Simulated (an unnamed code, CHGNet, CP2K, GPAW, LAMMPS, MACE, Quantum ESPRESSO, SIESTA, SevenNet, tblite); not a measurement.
**Running glassy 55SiO2-25B2O3-10CaO-10K2O (mol %) (68 atoms) with Quantum ESPRESSO**

How near does Quantum ESPRESSO come to plane waves for glassy 55SiO2-25B2O3-10CaO-10K2O (mol %) (68 atoms)?

Method: the method is named at each step, in Quantum ESPRESSO 7.5.

## Step 1: The starting structure

The cell holds 68 atoms: 11 Si, 10 B, 2 Ca, 4 K and 41 O. Cell: a = 9.642 Å, b = 9.642 Å, c = 9.642 Å, α = 90.0°, β = 90.0°, γ = 90.0°. 68 atoms (11 Si, 10 B, 2 Ca, 4 K, 41 O) placed at random at 2.27 g/cm³, melted at 3000 K for 20 ps at fixed volume with the Buckingham and Coulomb pair potential of Guillot and Sator (Geochim. Cosmochim. Acta 71, 1249 (2007)) with the boron terms of Wang et al. (J. Non-Cryst. Solids 498, 294 (2018)). Quenched from 3000 K to 300 K at 20 K/ps and fixed volume, held 10 ps at zero pressure, then minimised at fixed cell.

The yardstick, on the same geometry:

```
method                                           : Kohn-Sham DFT, PBE, PAW, plane waves (unnamed code); cutoff 420 eV, Γ point, fermi-dirac smearing of 0.05 eV; PAW set soft_2
r.m.s. force component                           : 0.9646 eV/Å
longest force                                    : 3.193 eV/Å
pressure                                         : -0.7541 GPa
gap (highest filled to lowest empty level) : 1.893 eV
SCF cycles                                       : 9
time                                             : 8.9 s on 4 threads of Arm Neoverse V1, shared host
CPU time                                         : 34 s
```

## Step 2: PBE, sssp-1.3.0-efficiency, 60/480 Ry

Method: Kohn-Sham DFT, PBE, SSSP efficiency 1.3.0 pseudopotentials, plane waves.

Contents of pw.in:

```
&control
  calculation = 'scf'
  pseudo_dir = './pseudo'
  outdir = './tmp'
  disk_io = 'none'
  tprnfor = .true.
  tstress = .true.
/
&system
  ibrav = 0
  nat = 68
  ntyp = 5
  ecutwfc = 60
  ecutrho = 480
  nosym = .true.
  occupations = 'smearing'
  smearing = 'fd'
  degauss = 0.003675
/
&electrons
  conv_thr = 3.4e-07
  electron_maxstep = 100
  mixing_beta = 0.4
  mixing_mode = 'plain'
  diagonalization = 'david'
/
ATOMIC_SPECIES
Si 28.085 Si.upf
B 10.810 B.upf
Ca 40.078 Ca.upf
K 39.098 K.upf
O 15.999 O.upf
CELL_PARAMETERS angstrom
9.64176 0.00000 0.00000
0.00000 9.64176 0.00000
0.00000 0.00000 9.64176
ATOMIC_POSITIONS crystal
Si 0.54177 0.47983 0.48466
Si 0.72937 0.82080 0.66484
Si 0.14565 0.15053 0.77447
Si 0.08327 0.61277 0.66697
Si 0.75244 0.45135 0.92074
Si 0.22678 0.20587 0.46864
Si 0.71684 0.23636 0.17722
Si 0.91051 0.16833 0.43441
Si 0.78392 0.92640 0.16840
Si 0.53026 0.61723 0.79186
Si 0.05232 0.66869 0.27656
B 0.18669 0.14435 0.06157
B 0.24930 0.51879 0.43442
B 0.68562 0.97109 0.42987
B 0.98521 0.87671 0.77886
B 0.08691 0.94005 0.21066
B 0.90325 0.71253 0.00603
B 0.51064 0.20727 0.37027
B 0.92656 0.35091 0.69103
B 0.80033 0.61542 0.45389
B 0.26799 0.59258 0.90004
Ca 0.04469 0.43897 0.00034
Ca 0.33410 0.38434 0.21359
K 0.46356 0.95658 0.96174
K 0.45669 0.73743 0.18926
K 0.32891 0.87487 0.52593
K 0.60437 0.15501 0.73542
O 0.03740 0.77446 0.67759
O 0.59345 0.08516 0.39284
O 0.76085 0.34688 0.05474
O 0.80687 0.36969 0.78387
O 0.89479 0.26349 0.57270
O 0.20593 0.60504 0.54945
O 0.07865 0.14179 0.41600
O 0.17249 0.55641 0.30920
O 0.23066 0.15748 0.92396
O 0.62444 0.75573 0.78159
O 0.24133 0.15956 0.63307
O 0.97404 0.48676 0.64247
O 0.53348 0.31168 0.47802
O 0.59425 0.50571 0.90110
O 0.36115 0.17413 0.36767
O 0.15232 0.57085 0.81778
O 0.22171 0.37376 0.46609
O 0.40055 0.53301 0.40512
O 0.78718 0.79156 0.06721
O 0.37826 0.66703 0.84452
O 0.99679 0.66210 0.11699
O 0.52733 0.53965 0.64233
O 0.98046 0.80515 0.91448
O 0.28180 0.52562 0.02540
O 0.12390 0.82383 0.28805
O 0.14164 0.26153 0.13047
O 0.84256 0.91517 0.74145
O 0.85136 0.58746 0.93596
O 0.82471 0.02514 0.45996
[... 8 atom lines left out ...]
O 0.70023 0.87917 0.30866
O 0.91740 0.63825 0.37313
O 0.94560 0.96642 0.19786
O 0.55837 0.26961 0.23541
K_POINTS gamma
```

The run is started by

```
$ OMP_NUM_THREADS=1 mpirun -np 2 pw.x -in pw.in > output.txt
```

Output:

```text
Program PWSCF
     gamma-point specific algorithms are used
     Parallelization info
     sticks:   dense  smooth     PW     G-vecs:    dense   smooth      PW
     Min        6338    3166    789               536925   189742   23697
     Max        6339    3167    792               536926   189743   23704
     Sum       12677    6333   1581              1073851   379485   47401
     bravais-lattice index     =            0
     lattice parameter (alat)  =      18.2203  a.u.
     unit-cell volume          =    6048.7488 (a.u.)^3
     number of atoms/cell      =           68
     number of atomic types    =            5
     number of electrons       =       376.00
     number of Kohn-Sham states=          226
     kinetic-energy cutoff     =      60.0000  Ry
     charge density cutoff     =     480.0000  Ry
     scf convergence threshold =      3.4E-07
     mixing beta               =       0.4000
     number of iterations used =            8  plain     mixing
     Exchange-correlation= SLA  PW   PBX  PBC
                           (   1   4   3   4   0   0   0)
     crystal axes: (cart. coord. in units of alat)
               a(1) = (   1.000000   0.000000   0.000000 )
               a(2) = (   0.000000   1.000000   0.000000 )
               a(3) = (   0.000000   0.000000   1.000000 )
     reciprocal axes: (cart. coord. in units 2 pi/alat)
               b(1) = (  1.000000  0.000000  0.000000 )
               b(2) = (  0.000000  1.000000  0.000000 )
               b(3) = (  0.000000  0.000000  1.000000 )
     PseudoPot. # 1 for Si:
     Pseudo is Ultrasoft + core correction, Zval =  4.0
     PseudoPot. # 2 for B :
     Pseudo is Ultrasoft + core correction, Zval =  3.0
     PseudoPot. # 3 for Ca:
     Pseudo is Ultrasoft + core correction, Zval = 10.0
     PseudoPot. # 4 for K :
     Pseudo is Projector augmented-wave + core cor, Zval =  9.0
     PseudoPot. # 5 for O :
     Pseudo is Projector augmented-wave + core cor, Zval =  6.0
     atomic species   valence    mass     pseudopotential
     Si                4.00    28.08500     Si( 1.00)
     B                 3.00    10.81000     B ( 1.00)
     Ca               10.00    40.07800     Ca( 1.00)
     K                 9.00    39.09800     K ( 1.00)
     O                 6.00    15.99900     O ( 1.00)
     No symmetry found
   Cartesian axes
     number of k points=     1  Fermi-Dirac smearing, width (Ry)=  0.0037
                       cart. coord. in units 2pi/alat
        k(    1) = (   0.0000000   0.0000000   0.0000000), wk =   2.0000000
     Dense  grid:   536926 G-vectors     FFT dimensions: ( 128, 128, 128)
     Smooth grid:   189743 G-vectors     FFT dimensions: (  90,  90,  90)
     Initial potential from superposition of free atoms
     starting charge     375.9047, renormalised to     376.0000
     Starting wfcs are  300 randomized atomic wfcs
     Self-consistent Calculation
     iteration #  1     ecut=    60.00 Ry     beta= 0.40
     total energy              =   -2502.91479706 Ry
     estimated scf accuracy    <      14.94367725 Ry
     iteration #  2     ecut=    60.00 Ry     beta= 0.40
     total energy              =   -2506.27330031 Ry
     estimated scf accuracy    <       0.56848789 Ry
     iteration #  3     ecut=    60.00 Ry     beta= 0.40
     total energy              =   -2506.29824806 Ry
     estimated scf accuracy    <       0.25632625 Ry
     iteration #  4     ecut=    60.00 Ry     beta= 0.40
     total energy              =   -2506.33228280 Ry
     estimated scf accuracy    <       0.04584295 Ry
     iteration #  5     ecut=    60.00 Ry     beta= 0.40
     total energy              =   -2506.32901512 Ry
     estimated scf accuracy    <       0.01725094 Ry
     iteration #  6     ecut=    60.00 Ry     beta= 0.40
     total energy              =   -2506.33034434 Ry
     estimated scf accuracy    <       0.00168203 Ry
     iteration #  7     ecut=    60.00 Ry     beta= 0.40
     total energy              =   -2506.33107040 Ry
     estimated scf accuracy    <       0.00034975 Ry
     iteration #  8     ecut=    60.00 Ry     beta= 0.40
     total energy              =   -2506.33104421 Ry
     estimated scf accuracy    <       0.00010173 Ry
     iteration #  9     ecut=    60.00 Ry     beta= 0.40
     total energy              =   -2506.33107816 Ry
     estimated scf accuracy    <       0.00000727 Ry
     iteration # 10     ecut=    60.00 Ry     beta= 0.40
     total energy              =   -2506.33107934 Ry
     estimated scf accuracy    <       0.00000061 Ry
     iteration # 11     ecut=    60.00 Ry     beta= 0.40
     End of self-consistent calculation
          k = 0.0000 0.0000 0.0000 ( 23701 PWs)   bands (ev):
   -35.4309 -35.1138 -27.4155 -26.6560 -26.0439 -25.5487 -17.1483 -17.0479
   -16.9220 -16.7439 -16.6860 -16.5695 -16.4649 -16.3894 -16.3241 -16.2119
   -16.1839 -16.1174 -15.9965 -15.9606 -15.8209 -15.7096 -15.6360 -15.5826
   -15.5014 -15.3510 -15.2182 -15.1958 -15.1589 -15.0828 -15.0496 -14.9481
   -14.8110 -14.6546 -14.6140 -14.5267 -14.4490 -14.3366 -14.2711 -14.1984
   -14.0742 -14.0299 -13.9958 -13.7864 -13.6461 -13.5731 -13.4187 -13.3301
   -13.3099 -13.1908 -13.0714 -12.9148 -12.0385 -11.2330 -10.8071 -10.7645
   -10.1569 -10.1366  -9.9858  -9.5515  -9.4902  -9.4519  -9.1218  -9.0517
    -8.9111  -6.4377  -6.2694  -5.9295  -5.6513  -5.4570  -5.0143  -4.9343
    -4.9153  -4.7594  -4.6442  -4.4649  -4.3005  -4.0697  -3.9916  -3.8874
    -3.6364  -3.4779  -3.4086  -3.3423  -3.2656  -3.1400  -2.9813  -2.9504
    -2.8378  -2.7693  -2.6651  -2.6318  -2.4842  -2.3951  -2.2997  -2.2177
[...]
3.9857   4.1282   4.6180   4.9980   6.8973   8.2097   8.4704   8.5978
     8.7909   8.8971   9.0458   9.1719   9.3080   9.4448   9.5621   9.6589
     9.7677   9.8093   9.8565   9.9255   9.9885  10.0497  10.1366  10.2379
    10.3031  10.3577  10.4200  10.4766  10.5492  10.7124  10.7687  10.8121
    10.9500  11.0318  11.0888  11.1567  11.1893  11.2668  11.3412  11.4910
    11.5077  11.5692
     the Fermi energy is     5.9476 ev
!    total energy              =   -2506.33107956 Ry
     estimated scf accuracy    <       0.00000008 Ry
     smearing contrib. (-TS)   =      -0.00000000 Ry
     internal energy E=F+TS    =   -2506.33107956 Ry
     The total energy is F=E-TS. E is the sum of the following terms:
     one-electron contribution =   -1076.25763115 Ry
     hartree contribution      =     731.88594829 Ry
     xc contribution           =    -477.75925258 Ry
     ewald contribution        =   -1073.11585411 Ry
     one-center paw contrib.   =    -611.08429001 Ry
     convergence has been achieved in  11 iterations
     Forces acting on atoms (cartesian axes, Ry/au):
     atom    1 type  1   force =     0.00625032   -0.02866723    0.02708657
     atom    2 type  1   force =     0.06219897   -0.01399860   -0.05261010
     atom    3 type  1   force =    -0.11573227   -0.04145534   -0.00971885
     atom    4 type  1   force =    -0.02914451    0.00508241   -0.01590529
     atom    5 type  1   force =     0.03092333    0.03985629   -0.04746322
     atom    6 type  1   force =    -0.02365804    0.08769243    0.00344033
     atom    7 type  1   force =     0.02019222   -0.03665819    0.06515061
     atom    8 type  1   force =    -0.05724134   -0.01351069    0.06100747
     atom    9 type  1   force =     0.05594277   -0.03837703    0.03293938
     atom   10 type  1   force =     0.01888154   -0.02411585   -0.04497099
     atom   11 type  1   force =    -0.06896486    0.00622338   -0.02005079
     atom   12 type  2   force =    -0.09043427    0.05621773    0.05764064
[...]
atom   64 type  5   force =     0.00917456    0.00289996   -0.02650641
     atom   65 type  5   force =    -0.03021751   -0.03380189   -0.02852711
     atom   66 type  5   force =    -0.02714353   -0.01669082    0.02022051
     atom   67 type  5   force =     0.06633178    0.01504013    0.00300219
     atom   68 type  5   force =    -0.02239805    0.03457244   -0.05805866
     Total force =     0.534480     Total SCF correction =     0.000439
     Computing stress (Cartesian axis) and pressure
          total   stress  (Ry/bohr**3)                   (kbar)     P=       -8.83
  -0.00009662  -0.00006564   0.00008432          -14.21       -9.66       12.40
  -0.00006564  -0.00007836   0.00001561           -9.66      -11.53        2.30
   0.00008432   0.00001561  -0.00000520           12.40        2.30       -0.76
     Message from routine punch:
     Nothing written, as per user request (disk_io='none')
```

Banners, paths, timers and routine set-up lines are dropped from the logs unmarked, and long logs keep their key lines alone; longer cuts are marked.

Compared with the plane-wave run:

* r.m.s. force component: 0.9621 eV/Å
* r.m.s. difference of force components: 30.94 meV/Å
* longest difference of force vectors: 103.8 meV/Å
* force difference over r.m.s. force: 3.207 %
* slope of forces against the reference's: 0.9969
* correlation of force components: 0.9995
* gap (highest filled to lowest empty level): 1.899 eV
* gap difference: 0.0062 eV
* pressure: -0.8833 GPa
* pressure difference: -0.1292 GPa

Length of the force difference by element (eV/Å):

```
element  atoms    mean    most
      B     10   0.017   0.026
     Ca      2  0.0066  0.0094
      K      4  9.0e-4  0.0018
      O     41   0.062    0.10
     Si     11   0.017   0.027
```

Levels nearest the highest filled one (eV from it): -1.91, -1.90, -1.79, -1.71, -1.62, -1.56, -1.23, -1.20, -1.01, -0.87, -0.38, 0.00, 1.90, 3.21, 3.47, 3.60, 3.79, 3.90, 4.05, 4.17, 4.31, 4.45, 4.56, 4.66.

A closer look about O57, picked at random: 9 atoms, nearest first, numbered in the order of the input, with positions taken from that point.

```
atom      x      y      z  distance (Å)  bonds     Fx     Fy  Fz (eV/Å)
 O57   0.00   0.00   0.00          0.00      2   0.83   0.69      -0.20
 B15  -0.84  -1.19  -0.02          1.45      4  -0.44  -1.63       1.48
 Si3   0.71   1.45  -0.06          1.62      4  -2.98  -1.07      -0.25
 O54  -2.21  -0.82  -0.38          2.39      2  -1.27   0.48      -0.37
 O28  -0.33  -2.17  -0.99          2.41      2   0.95  -0.52      -1.07
 O50  -0.88  -1.88   1.29          2.44      2   0.43  -0.32       0.83
 O36   1.53   1.52   1.38          2.56      3   1.66  -0.38      -0.22
 O38   1.63   1.54  -1.42          2.66      3   1.47  -0.66       0.19
 O58  -0.32   2.73  -0.06          2.74      3   0.72  -0.05       1.32
```

Forces lie 3.2 % from the reference's.

The difference per atom is largest on O (0.062 eV/Å on average, against 0.017 on B).

## Step 3: Summary of results

- force difference from the reference: QE PBE, sssp-1.3.0-efficiency, 60/480 Ry, 3.2 %

In words: PBE on plane waves or a grid with other potentials, cutoffs or grids differs from the reference by 3.2 % (QE PBE, sssp-1.3.0-efficiency, 60/480 Ry) of the r.m.s. force; this holds the reference's own error, so differences of a few per cent don't tell which side is nearer the exact PBE result (QE's 60 Ry are 816 eV, against the reference's 420 eV). PBE gaps agree with the reference's 1.89 eV within 0.007 eV. The quench rate of 20 K/ps is many orders above laboratory rates, so the cell is likely richer in defects and strain than a real sample. The network of bonds at the start is that of the classical potential that made the cell, and needn't be the one that DFT or experiment would give. The electronic-structure runs sample only Γ, in a cell whose shortest periodic width is 10 Å.

[Also dropped from logs without a mark: logging warnings of Python, and SIESTA's first energy breakdown and zero terms.]

[Logs are printed without paths, hosts, clocks, repeated set-up lines and the standing remarks that a program may print on its own settings, such as how far it seeks lower states.]

[Hosts, paths, dates, database ids (printed as entryN), source tags and the programs' standing remarks are cut or masked in the printed files.]
